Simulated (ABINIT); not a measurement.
# Beyond one shot: SnS (Pnma), part 2 of 3

Wanted: G0W0 and self-consistent gaps of SnS (Pnma), with the cost of the cycles.

ABINIT 10.8.3; PBE and many-body steps on it, plane waves. Known limits of the many-body steps: not at the basis limit; no spin-orbit coupling; coarse k mesh.

So far. Step 4 (G0W0): The gap on the mesh goes from 1.03 eV to 1.33 eV, a correction of +0.30 eV. Step 5 (evGW0, cycle 1): Against G0W0 in ABINIT (1×4×4 mesh, 235 bands, screening to 106.1 eV, Godby-Needs plasmon pole), the gap moves by +0.074 eV. This first cycle still uses the starting levels; it takes the full correction, at all points of the mesh, and its linearised value is 1.326 eV.

### 6. evGW0, cycle 2

Level of this step: evGW0 on PBE, plane waves, norm-conserving pseudopotentials (ABINIT).

The corrected levels of the last cycle go back in.

The input, run.abi:

```
acell 3*1.0 Angstrom
rprim 
  11.200000000000 0.000000000000 0.000000000000
  0.000000000000 3.987000000000 0.000000000000
  0.000000000000 0.000000000000 4.334000000000
ntypat 2
znucl 50 16
natom 8
typat 1 1 1 1 2 2 2 2
xred 
  0.119400000000 0.250000000000 0.119800000000
  0.380600000000 0.750000000000 0.619800000000
  0.619400000000 0.250000000000 0.380200000000
  0.880600000000 0.750000000000 0.880200000000
  0.850800000000 0.250000000000 0.479300000000
  0.649200000000 0.750000000000 0.979300000000
  0.350800000000 0.250000000000 0.020700000000
  0.149200000000 0.750000000000 0.520700000000
pp_dirpath "pseudos"
pseudos "Sn.upf, S.upf"
ecut 38
ngkpt 1 4 4
nshiftk 1
shiftk 0 0 0
kptopt 1
chksymbreak 0
istwfk *1
occopt 1
irdwfk 1
optdriver 4
nband 235
gwcalctyp 10
ecutsigx 38
symsigma 1
nkptgw 9
kptgw 
  0.0000000000 0.0000000000 0.0000000000
  0.0000000000 0.2500000000 0.0000000000
  0.0000000000 0.5000000000 0.0000000000
  0.0000000000 0.0000000000 0.2500000000
  0.0000000000 0.2500000000 0.2500000000
  0.0000000000 0.5000000000 0.2500000000
  0.0000000000 0.0000000000 0.5000000000
  0.0000000000 0.2500000000 0.5000000000
  0.0000000000 0.5000000000 0.5000000000
bdgw 
  41 64
  41 64
  41 64
  41 64
  41 64
  41 64
  41 64
  41 64
  41 64
ecuteps 3.9
irdscr 1
ppmodel 1
irdqps 1
indata_prefix "in"
outdata_prefix "out"
tmpdata_prefix "tmp"
```

Started as:

```sh
$ OMP_NUM_THREADS=1 mpirun -n 24 abinit run.abi > log
```

Output:

```text
.Version 10.8.3 of ABINIT. v10.8.2 released Aug 2026.

 Symmetries : space group Pn m a (# 62); Bravais oP (primitive ortho.)
[... echo of the input left out ...]
== DATASET  1 ==================================================================
-   mpi_nproc: 24, omp_nthreads: 1 (-1 if OMP is not activated)

--- !DatasetInfo
iteration_state: {dtset: 1, }
dimensions: {natom: 8, nkpt: 9, mband: 235, nsppol: 1, nspinor: 1, nspden: 1, mpw: 14643, }
cutoff_energies: {ecut:  38.0, pawecutdg:  -1.0, }
[...]
.  kptgw no:  3; Maximum DeltaE = (   0.019   0.002) for band index: 20
[...]
.  kptgw no:  8; Maximum DeltaE = (   0.062  -0.001) for band index: 22
.  kptgw no:  9; Maximum DeltaE = (   0.018  -0.000) for band index:  6

== END DATASET(S) ==============================================================
================================================================================

 -outvars: echo values of variables after computation  --------
           etotal      0.0000000000E+00
            nband         235
             nkpt           9
          spgroup          62
 [... the other variables as echoed above ...]

 Calculation completed.
```

It took 12 min on 24 MPI ranks of Arm Neoverse N1, shared host; peak memory 40 GiB.

This step gave:

- quasiparticle gap on the mesh: 1.362 eV
- gap of the density functional on the mesh: 1.028 eV
- k of the valence top: 0, 0, 0.5
- k of the conduction bottom: 0, 0, 0
- least direct quasiparticle gap on the computed points: 1.739 eV

Against the cycle before, the gap moves by −0.038 eV.

### 7. evGW0, cycle 3

run.abi is that of step 6.

Output:

```text
.Version 10.8.3 of ABINIT. v10.8.2 released Aug 2026.

 Symmetries : space group Pn m a (# 62); Bravais oP (primitive ortho.)
[... echo of the input left out ...]
== DATASET  1 ==================================================================
-   mpi_nproc: 24, omp_nthreads: 1 (-1 if OMP is not activated)

--- !DatasetInfo
iteration_state: {dtset: 1, }
dimensions: {natom: 8, nkpt: 9, mband: 235, nsppol: 1, nspinor: 1, nspden: 1, mpw: 14643, }
cutoff_energies: {ecut:  38.0, pawecutdg:  -1.0, }
[...]
.  kptgw no:  3; Maximum DeltaE = (  -0.003   0.001) for band index: 19
[...]
.  kptgw no:  8; Maximum DeltaE = (  -0.010  -0.001) for band index: 21
.  kptgw no:  9; Maximum DeltaE = (  -0.003  -0.000) for band index:  5

== END DATASET(S) ==============================================================
================================================================================

 -outvars: echo values of variables after computation  --------
           etotal      0.0000000000E+00
            nband         235
             nkpt           9
          spgroup          62
 [... the other variables as echoed above ...]

 Calculation completed.
```

Wall time 12 min (24 MPI ranks); peak memory 40 GiB; 4.7 h of CPU time.

This step gave:

| Property | Result |
| --- | --- |
| quasiparticle gap on the mesh | 1.366 eV |
| gap of the density functional on the mesh | 1.028 eV |
| k of the valence top | 0, 0, 0.5 |
| k of the conduction bottom | 0, 0, 0 |
| least direct quasiparticle gap on the computed points | 1.741 eV |

Against the cycle before, the gap moves by +0.004 eV.

### 8. Screening, 1×4×4 mesh, 235 bands, screening to 106.1 eV

This step: RPA screening on PBE, plane waves, norm-conserving pseudopotentials.

The input, run.abi:

```
acell 3*1.0 Angstrom
rprim 
  11.200000000000 0.000000000000 0.000000000000
  0.000000000000 3.987000000000 0.000000000000
  0.000000000000 0.000000000000 4.334000000000
ntypat 2
znucl 50 16
natom 8
typat 1 1 1 1 2 2 2 2
xred 
  0.119400000000 0.250000000000 0.119800000000
  0.380600000000 0.750000000000 0.619800000000
  0.619400000000 0.250000000000 0.380200000000
  0.880600000000 0.750000000000 0.880200000000
  0.850800000000 0.250000000000 0.479300000000
  0.649200000000 0.750000000000 0.979300000000
  0.350800000000 0.250000000000 0.020700000000
  0.149200000000 0.750000000000 0.520700000000
pp_dirpath "pseudos"
pseudos "Sn.upf, S.upf"
ecut 38
ngkpt 1 4 4
nshiftk 1
shiftk 0 0 0
kptopt 1
chksymbreak 0
istwfk *1
occopt 1
irdwfk 1
optdriver 3
nband 235
ecuteps 3.9
inclvkb 2
awtr 1
symchi 1
gwcalctyp 10
mbpt_sciss 0.513 eV
nqptdm 1
qptdm 
  0 0 0
indata_prefix "in"
outdata_prefix "out"
tmpdata_prefix "tmp"
```

Output:

```text
.Version 10.8.3 of ABINIT. v10.8.2 released Aug 2026.

 Symmetries : space group Pn m a (# 62); Bravais oP (primitive ortho.)
[... echo of the input left out ...]
== DATASET  1 ==================================================================
-   mpi_nproc: 24, omp_nthreads: 1 (-1 if OMP is not activated)

--- !DatasetInfo
iteration_state: {dtset: 1, }
dimensions: {natom: 8, nkpt: 9, mband: 235, nsppol: 1, nspinor: 1, nspden: 1, mpw: 14643, }
cutoff_energies: {ecut:  38.0, pawecutdg:  -1.0, }
electrons: {nelect:   1.12000000E+02, charge:   0.00000000E+00, occopt:   1.00000000E+00, tsmear:   1.00000000E-02, }

 SCREENING: Calculation of the susceptibility and dielectric matrices

 Based on a program developped by R.W. Godby, V. Olevano, G. Onida, and L. Reining.
 Incorporated in ABINIT by V. Olevano, G.-M. Rignanese, and M. Torrent.
.Using double precision arithmetic ; gwpc =  8

[... cell and pseudopotentials left out ...]
--------------------------------------------------------------------------------

 ==== K-mesh for the wavefunctions ====
 Number of points in the irreducible wedge :     9
[... list of points left out ...]
 Together with  8 symmetry operations and time-reversal symmetry
 yields    16 points in the full Brillouin Zone.

 ==== Q-mesh for the screening function ====
 Number of points in the irreducible wedge :     9
[... list of points left out ...]
 Together with  8 symmetry operations and time-reversal symmetry
 yields    16 points in the full Brillouin Zone.

 setmesh: FFT mesh size selected  =    80x   30x   30
          total number of points  =        72000

 vcoul_init : cutoff-mode = AUXILIARY_FUNCTION
 q-points for optical limit:   1
     1)      0.000010    0.000020    0.000030

 Dielectric matrix will be calculated only for some
 selected q points provided by the user through the input variables
 nqptdm and qptdm

- screening: taking advantage of time-reversal symmetry
- Maximum band index for partially occupied states nbvw = 56
- Remaining bands to be divided among processors   nbcw = 179
- Number of bands treated by each node ~7

 rdqps: reading QP wavefunctions of the previous step
        looking for file in_QPS
 file not found, 1st iteration initialized with KS eigenelements

 screening : performing a first self-consistency
 update of the energies in W by a scissor operator
 applying a scissor operator of [eV] :   0.513

 Number of electrons calculated from density =  112.0000; Expected =  112.0000
 average of density, n =  0.085757
 r_s =    1.4067
 omega_plasma =   28.2481 [eV]

 calculating chi0 at frequencies [eV] :
  1    0.000000E+00    0.000000E+00
  2    0.000000E+00    2.824813E+01

--------------------------------------------------------------------------------
  q-point number  1        q = ( 0.000000, 0.000000, 0.000000) [r.l.u.]
--------------------------------------------------------------------------------
[... chi0 elements left out ...]
 For q-point:  0.000010 0.000020 0.000030
  dielectric constant =  11.4395
  dielectric constant without local fields =  12.9506

  Average fulfillment of the sum rule on Im[epsilon] for q-point    1 :     52.93  [%]
[... wings left out ...]
== END DATASET(S) ==============================================================
================================================================================

 -outvars: echo values of variables after computation  --------
           etotal      0.0000000000E+00
            nband         235
             nkpt           9
          spgroup          62
 [... the other variables as echoed above ...]

 Calculation completed.
```

Wall time 2.7 min (24 MPI ranks); peak memory 22 GiB.

This step gave:

- ε∞ with local fields, on this mesh, along the program's q direction: 11.44
- the same without local fields: 12.95
- plasma frequency: 28.25 eV
- plane waves in the screening matrix: 487

This screening uses the functional's bands under a rigid shift, the mean opening of the cycle before.

### 9. Screening, 1×4×4 mesh, 235 bands, screening to 106.1 eV

This step: RPA screening on PBE from quasiparticle energies, plane waves, norm-conserving pseudopotentials.

run.abi, as its differences from that of step 8:

```diff
@@ -35,7 +35,14 @@
 symchi 1
+irdqps 1
 gwcalctyp 10
-mbpt_sciss 0.513 eV
-nqptdm 1
+nqptdm 8
 qptdm 
-  0 0 0
+  0.0000000000 0.2500000000 0.0000000000
+  0.0000000000 0.5000000000 0.0000000000
+  0.0000000000 0.0000000000 0.2500000000
+  0.0000000000 0.2500000000 0.2500000000
+  0.0000000000 0.5000000000 0.2500000000
+  0.0000000000 0.0000000000 0.5000000000
+  0.0000000000 0.2500000000 0.5000000000
+  0.0000000000 0.5000000000 0.5000000000
 indata_prefix "in"
```

The input, mrgscr.stdin:

```
2
merged
q0_SCR
out_SCR
1
```

Started as:

```sh
$ OMP_NUM_THREADS=1 mpirun -n 24 abinit run.abi > log; mrgscr < mrgscr.stdin
```

Output:

```text
.Version 10.8.3 of ABINIT. v10.8.2 released Aug 2026.

 Symmetries : space group Pn m a (# 62); Bravais oP (primitive ortho.)
[... echo of the input left out ...]
== DATASET  1 ==================================================================
-   mpi_nproc: 24, omp_nthreads: 1 (-1 if OMP is not activated)

--- !DatasetInfo
iteration_state: {dtset: 1, }
dimensions: {natom: 8, nkpt: 9, mband: 235, nsppol: 1, nspinor: 1, nspden: 1, mpw: 14643, }
cutoff_energies: {ecut:  38.0, pawecutdg:  -1.0, }
[...]
q-point number  1        q = ( 0.000000, 0.250000, 0.000000) [r.l.u.]
--------------------------------------------------------------------------------
[... chi0 elements left out ...]
  Average fulfillment of the sum rule on Im[epsilon] for q-point    2 :     55.53  [%]

--------------------------------------------------------------------------------
  q-point number  2        q = ( 0.000000, 0.500000, 0.000000) [r.l.u.]
--------------------------------------------------------------------------------
[... chi0 elements left out ...]
  Average fulfillment of the sum rule on Im[epsilon] for q-point    3 :     51.67  [%]

 [... 6 further q-points ...]
```

Run time: 4.4 min. Hardware: 24 MPI ranks; peak memory 20 GiB; 1.7 h of CPU time.

Numbers from this step:

| Property | Result |
| --- | --- |
| plasma frequency | 28.25 eV |
| plane waves in the screening matrix | 487 |

This screening reads the quasiparticle levels of the cycle before.

### 10. evGW, cycle 1

This step: evGW on PBE, plane waves, norm-conserving pseudopotentials.

run.abi, as its differences from that of step 9:

```diff
@@ -29,12 +29,10 @@
 irdwfk 1
-optdriver 3
+optdriver 4
 nband 235
-ecuteps 3.9
-inclvkb 2
-awtr 1
-symchi 1
-irdqps 1
 gwcalctyp 10
-nqptdm 8
-qptdm 
+ecutsigx 38
+symsigma 1
+nkptgw 9
+kptgw 
+  0.0000000000 0.0000000000 0.0000000000
   0.0000000000 0.2500000000 0.0000000000
@@ -47,2 +45,16 @@
   0.0000000000 0.5000000000 0.5000000000
+bdgw 
+  41 64
+  41 64
+  41 64
+  41 64
+  41 64
+  41 64
+  41 64
+  41 64
+  41 64
+ecuteps 3.9
+irdscr 1
+ppmodel 1
+irdqps 1
 indata_prefix "in"
```

Started as:

```sh
$ OMP_NUM_THREADS=1 mpirun -n 24 abinit run.abi > log
```

Output:

```text
.Version 10.8.3 of ABINIT. v10.8.2 released Aug 2026.

 Symmetries : space group Pn m a (# 62); Bravais oP (primitive ortho.)
[... echo of the input left out ...]
== DATASET  1 ==================================================================
-   mpi_nproc: 24, omp_nthreads: 1 (-1 if OMP is not activated)

--- !DatasetInfo
iteration_state: {dtset: 1, }
dimensions: {natom: 8, nkpt: 9, mband: 235, nsppol: 1, nspinor: 1, nspden: 1, mpw: 14643, }
cutoff_energies: {ecut:  38.0, pawecutdg:  -1.0, }
[...]
.  kptgw no:  3; Maximum DeltaE = (  -0.043   0.006) for band index:  3
[...]
.  kptgw no:  8; Maximum DeltaE = (  -0.047   0.002) for band index:  1
.  kptgw no:  9; Maximum DeltaE = (  -0.046   0.000) for band index:  3

== END DATASET(S) ==============================================================
================================================================================

 -outvars: echo values of variables after computation  --------
           etotal      0.0000000000E+00
            nband         235
             nkpt           9
          spgroup          62
 [... the other variables as echoed above ...]

 Calculation completed.
```

The job ended after 11 min (24 MPI ranks; peak memory 40 GiB).

Numbers from this step:

| Quantity | Value |
| --- | --- |
| quasiparticle gap on the mesh | 1.437 eV |
| gap of the density functional on the mesh | 1.028 eV |
| k of the valence top | 0, 0, 0.5 |
| k of the conduction bottom | 0, 0, 0 |
| least direct quasiparticle gap on the computed points | 1.815 eV |

Against G0W0 in ABINIT (1×4×4 mesh, 235 bands, screening to 106.1 eV, Godby-Needs plasmon pole), the gap moves by +0.111 eV.

### 11. Screening, 1×4×4 mesh, 235 bands, screening to 106.1 eV

This step: RPA screening on PBE, plane waves, norm-conserving pseudopotentials.

The input, run.abi:

```
acell 3*1.0 Angstrom
rprim 
  11.200000000000 0.000000000000 0.000000000000
  0.000000000000 3.987000000000 0.000000000000
  0.000000000000 0.000000000000 4.334000000000
ntypat 2
znucl 50 16
natom 8
typat 1 1 1 1 2 2 2 2
xred 
  0.119400000000 0.250000000000 0.119800000000
  0.380600000000 0.750000000000 0.619800000000
  0.619400000000 0.250000000000 0.380200000000
  0.880600000000 0.750000000000 0.880200000000
  0.850800000000 0.250000000000 0.479300000000
  0.649200000000 0.750000000000 0.979300000000
  0.350800000000 0.250000000000 0.020700000000
  0.149200000000 0.750000000000 0.520700000000
pp_dirpath "pseudos"
pseudos "Sn.upf, S.upf"
ecut 38
ngkpt 1 4 4
nshiftk 1
shiftk 0 0 0
kptopt 1
chksymbreak 0
istwfk *1
occopt 1
irdwfk 1
optdriver 3
nband 235
ecuteps 3.9
inclvkb 2
awtr 1
symchi 1
gwcalctyp 10
mbpt_sciss 0.594 eV
nqptdm 1
qptdm 
  0 0 0
indata_prefix "in"
outdata_prefix "out"
tmpdata_prefix "tmp"
```

Output:

```text
.Version 10.8.3 of ABINIT. v10.8.2 released Aug 2026.

 Symmetries : space group Pn m a (# 62); Bravais oP (primitive ortho.)
[... echo of the input left out ...]
== DATASET  1 ==================================================================
-   mpi_nproc: 24, omp_nthreads: 1 (-1 if OMP is not activated)

--- !DatasetInfo
iteration_state: {dtset: 1, }
dimensions: {natom: 8, nkpt: 9, mband: 235, nsppol: 1, nspinor: 1, nspden: 1, mpw: 14643, }
cutoff_energies: {ecut:  38.0, pawecutdg:  -1.0, }
[...]
[... chi0 elements left out ...]
 For q-point:  0.000010 0.000020 0.000030
  dielectric constant =  11.2193
  dielectric constant without local fields =  12.6848

  Average fulfillment of the sum rule on Im[epsilon] for q-point    1 :     53.17  [%]
[... wings left out ...]
== END DATASET(S) ==============================================================
================================================================================

 -outvars: echo values of variables after computation  --------
           etotal      0.0000000000E+00
            nband         235
             nkpt           9
          spgroup          62
 [... the other variables as echoed above ...]

 Calculation completed.
```

The job ended after 3 min (24 MPI ranks; peak memory 22 GiB; 73 min of CPU time).

This step gave:

```yaml
eps_infinity_with_local_fields_on_this_mesh_along_the_program_s_q_direction: 11.22
the_same_without_local_fields: 12.68
plasma_frequency: 28.25 eV
plane_waves_in_the_screening_matrix: 487
```

This screening uses the functional's bands under a rigid shift, the mean opening of the cycle before.

[end of part 2 of 3]

[Paths, hosts, dates, memory and timing lines, banners, echoed tables and standing remarks are left out of the program output.]

[Logs are printed without paths, hosts, clocks, repeated set-up lines and the standing remarks that a program may print on its own settings, such as how far it seeks lower states.]

[Runs of the session that timed out or met a known fault of the program may be left out.]

[Hosts, paths, dates, database ids (printed as entryN), source tags and the programs' standing remarks are cut or masked in the printed files.]

[G0W0 gaps are taken among the corrected bands and points alone; a level outside them can change the order at an edge.]

[Where the unnamed code stands beside ABINIT at settings called matched, ABINIT's density can come from a denser mesh and the files from another edition; pairs whose starting gaps differed by over 0.03 eV were left out, so agreement reads better than it is.]
